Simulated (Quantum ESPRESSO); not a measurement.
# BN (P6_3/mmc): modes at Γ and the response to a field, part 3 of 3

Which modes does BN (P6_3/mmc) have at the zone centre?

Quantum ESPRESSO 7.5; DFT LDA, scalar-relativistic, plane waves, PseudoDojo norm-conserving pseudopotentials.

So far. Step 5 (Zone-centre response): The acoustic modes at Γ come out as far as 1.3 cm⁻¹ from zero, where they should vanish, a small numerical error; the Born charges miss their sum rule by 2.2e-4 e, which is good. The relaxed cell has a = 2.489, c = 6.483 Å (conventional setting).

The database entry behind the starting cell differs from later determinations by our own check (about 0.3 % short, minor phase), so it need not match the best structure at ambient conditions.

### 6. Modes with the sum rule (continued)

Degenerate modes summed, no LO-TO term. Infrared lines, with heights relative to the strongest:

```csv
position (cm⁻¹),lines merged,"IR intensity, relative"
51,2,0.0
114,1,0.0
756,1,4.6
817,1,0.0
1386,4,100
```

Static dielectric tensor (ions relaxed, fixed cell):

```
6.60 0.00 0.00
0.00 6.60 0.00
0.00 0.00 3.39
```

The rule moves no optical mode by more than 0.1 cm⁻¹.

### 7. Modes along a direction of q (1 0 0)

A longitudinal polar mode sets up a macroscopic field that stiffens it; the term hangs on the direction from which q goes to zero.

Contents of dynmat.in:

```
 &input
    fildyn='g.dyn',
    asr='crystal',
    fileig='dynmat.eig',
    q(1)=1.0,
    q(2)=0.0,
    q(3)=0.0,
 /
```

Launch:

```console
$ dynmat.x -in dynmat.in > dynmat.out
```

Output:

```text
[banner, memory and clock lines left out]
Program DYNMAT v.7.5

     Reading Dynamical Matrix from file g.dyn
     ...Force constants read
     ...epsilon and Z* read
     Acoustic Sum Rule: || Z*(ASR) - Z*(orig)|| =    1.221418E-04
     Acoustic Sum Rule: ||dyn(ASR) - dyn(orig)||=    8.525174E-06

     Polarizability (A^3 units)
     multiply by 0.485400 for Clausius-Mossotti correction
        10.649057   -0.000000   -0.000000
        -0.000000   10.649057    0.000000
         0.000000    0.000000    5.112218

     IR activities are in (D/A)^2/amu units

# mode   [cm-1]    [THz]      IR
    1     -0.00   -0.0000    0.0000
    2      0.00    0.0000    0.0000
    3      0.00    0.0000    0.0000
    4     50.51    1.5144    0.0000
    5     50.51    1.5144    0.0000
    6    114.06    3.4194    0.0000
    7    756.26   22.6721    5.0674
    8    817.34   24.5033    0.0000
    9   1385.94   41.5496    0.0000
   10   1385.94   41.5496    0.0000
   11   1385.99   41.5510   55.0338
   12   1617.76   48.4992   55.0338

[end of the log left out, with the tail of the file of modes that dynmat.x writes under the same name]
```

It took 0.45 s on 1 thread of Arm Neoverse V1, shared host.

Read from the output:

- highest mode moved by the LO-TO term: 1618 cm⁻¹

Zone-centre frequencies as printed; negative means imaginary. Modes:

```csv
mode,frequency (cm⁻¹)
1,0
2,0
3,0
4,50.51
5,50.51
6,114.1
7,756.3
8,817.3
9,1386
10,1386
11,1386
12,1618
```

The field moves one mode, from 1386 to 1618 cm⁻¹; the others stay.

### 8. The LO-TO splitting (0 0 1)

Contents of dynmat.in:

```
 &input
    fildyn='g.dyn',
    asr='crystal',
    fileig='dynmat.eig',
    q(1)=0.0,
    q(2)=0.0,
    q(3)=1.0,
 /
```

Launch:

```console
$ dynmat.x -in dynmat.in > dynmat.out
```

Output:

```text
[banner, memory and clock lines left out]
Program DYNMAT v.7.5

     Reading Dynamical Matrix from file g.dyn
     ...Force constants read
     ...epsilon and Z* read
     Acoustic Sum Rule: || Z*(ASR) - Z*(orig)|| =    1.221418E-04
     Acoustic Sum Rule: ||dyn(ASR) - dyn(orig)||=    8.525174E-06

     Polarizability (A^3 units)
     multiply by 0.485400 for Clausius-Mossotti correction
        10.649057   -0.000000   -0.000000
        -0.000000   10.649057    0.000000
         0.000000    0.000000    5.112218

     IR activities are in (D/A)^2/amu units

# mode   [cm-1]    [THz]      IR
    1     -0.00   -0.0000    0.0000
    2     -0.00   -0.0000    0.0000
    3      0.00    0.0000    0.0000
    4     50.51    1.5144    0.0000
    5     50.51    1.5144    0.0000
    6    114.06    3.4194    0.0000
    7    817.34   24.5033    0.0000
    8    825.27   24.7410    5.0674
    9   1385.94   41.5496    0.0000
   10   1385.94   41.5496    0.0000
   11   1385.99   41.5510   55.0338
   12   1385.99   41.5510   55.0338

[end of the log left out, with the tail of the file of modes that dynmat.x writes under the same name]
```

Elapsed: 0.45 s, on 1 thread.

Read from the output:

```
highest mode moved by the LO-TO term : 825.3 cm⁻¹
```

Zone-centre frequencies as printed; negative means imaginary. Modes:

```csv
mode,frequency (cm⁻¹)
1,0
2,0
3,0
4,50.51
5,50.51
6,114.1
7,817.3
8,825.3
9,1386
10,1386
11,1386
12,1386
```

The field moves one mode, from 756 to 825 cm⁻¹; the others stay.

### 9. The LO-TO splitting (1 1 1)

Contents of dynmat.in:

```
 &input
    fildyn='g.dyn',
    asr='crystal',
    fileig='dynmat.eig',
    q(1)=1.0,
    q(2)=1.0,
    q(3)=1.0,
 /
```

Launch:

```console
$ dynmat.x -in dynmat.in > dynmat.out
```

Output:

```text
[banners, grids, parts of the stress and lines that vanish by symmetry left out]
[banner, memory and clock lines left out]
Program DYNMAT v.7.5

     Reading Dynamical Matrix from file g.dyn
     ...Force constants read
     ...epsilon and Z* read
     Acoustic Sum Rule: || Z*(ASR) - Z*(orig)|| =    1.221418E-04
     Acoustic Sum Rule: ||dyn(ASR) - dyn(orig)||=    8.525174E-06

     Polarizability (A^3 units)
     multiply by 0.485400 for Clausius-Mossotti correction
        10.649057   -0.000000   -0.000000
        -0.000000   10.649057    0.000000
         0.000000    0.000000    5.112218

     IR activities are in (D/A)^2/amu units

# mode   [cm-1]    [THz]      IR
    1     -0.00   -0.0000    0.0000
    2     -0.00   -0.0000    0.0000
[...]
11   1385.99   41.5510   55.0338
   12   1570.43   47.0802   54.8440

[end of the log left out, with the tail of the file of modes that dynmat.x writes under the same name]
```

It took 0.45 s on 1 thread.

Read from the output:

```
highest mode moved by the LO-TO term : 1570 cm⁻¹
```

Zone-centre frequencies as printed; negative means imaginary. Modes:

```csv
mode,frequency (cm⁻¹)
1,0
2,0
3,0
4,50.51
5,50.51
6,114.1
7,767.8
8,817.3
9,1386
10,1386
11,1386
12,1570
```

The field moves 2 modes; the highest of them now lies at 1570 cm⁻¹, where the highest that moved away lay at 1386.

### 10. Summary of results

```json
{"space group after relaxation": "P6_3/mmc", "volume per atom": "8.70 Å³", "gap on the k-mesh": "4.09 eV", "highest optical zone-centre mode (no LO-TO term)": "1386 cm⁻¹", "lowest optical zone-centre mode": "50.5 cm⁻¹", "highest mode moved by the LO-TO term": "1618 cm⁻¹", "mean high-frequency dielectric constant": "4.18", "largest Born charge in size (third of the trace)": "2.07 e", "mean static dielectric constant": "5.53", "imaginary optical modes at the zone centre (no q mesh in this session)": "none"}
```

**Reading.** At the LDA level the optical modes of BN (P6_3/mmc) at the zone centre (no LO-TO term) run from 51 to 1386 cm⁻¹. Along the directions run, the highest mode that the macroscopic field moves lies at 1618 cm⁻¹. Lattice motion raises the mean dielectric constant from 4.181 to 5.533. Of the 9 optical modes, 4 are Raman active alone, 2 are silent and 3 are infrared active alone; inversion symmetry keeps the two sets apart. These are harmonic frequencies at zero temperature: anharmonic shifts and linewidths and thermal expansion are left out.

[Host names and launcher messages were left out of these logs when they were recorded.]

[Logs are printed without paths, hosts, clocks, repeated set-up lines and the standing remarks that a program may print on its own settings, such as how far it seeks lower states.]

[Hosts, paths, dates, database ids (printed as entryN), source tags and the programs' standing remarks are cut or masked in the printed files.]
